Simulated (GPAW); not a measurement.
Two runs on MoS2.

The database entry behind the starting cell differs from later determinations by our own check (about 0.3 % long), so it need not match the best structure at ambient conditions.

The cell holds 3 atoms: 1 Mo and 2 S. Cell: a = 3.169 Å, b = 3.169 Å, c = 14.100 Å, α = 90.0°, β = 90.0°, γ = 120.0°. It derives from MoS2. Vacuum lies along c.

```xyz
3
Lattice="3.1690 0.0000 0.0000 -1.5845 2.7444 0.0000 0.0000 0.0000 14.1000" Properties=species:S:1:pos:R:3
Mo    1.5845    0.9148    7.0500
S     0.0000    1.8296    5.4849
S     0.0000    1.8296    8.6151
```

The first (GPAW, one-shot HSE06 on PBE, PAW, 12×12×1 mesh, static) moved the gap on the mesh from 1.71 eV to 2.23 eV.

Q: What gap does the second give (GPAW, one-shot Hartree-Fock on PBE, PAW, 12×12×1 mesh, static)?

6.36 eV, that is +4.13 eV from the first. Without screening, exchange opens the gap far too much.

Measured cost of this study's runs, whether or not they are used above (GPAW, MoS2, 3 atoms, k-mesh 12×12×1, cutoff 450 eV), all on 4 MPI ranks of Arm Neoverse V2, shared host:

| run | level | wall time |
| --- | --- | --- |
| SCF | PBE | 6.7 s |
| hybrid levels | HSE06 on PBE | 4.5 s |
| hybrid levels | Hartree-Fock on PBE | 5.3 s |

Each time is that of one step. Some steps read the files of earlier runs, which need not all be listed here.

[Paths, hosts, dates, memory and timing lines, banners, echoed tables and standing remarks are left out of the program output.]

[Logs are printed without paths, hosts, clocks, repeated set-up lines and the standing remarks that a program may print on its own settings, such as how far it seeks lower states.]

[Runs of the session that timed out or met a known fault of the program may be left out.]

[Hosts, paths, dates, database ids (printed as entryN), source tags and the programs' standing remarks are cut or masked in the printed files.]
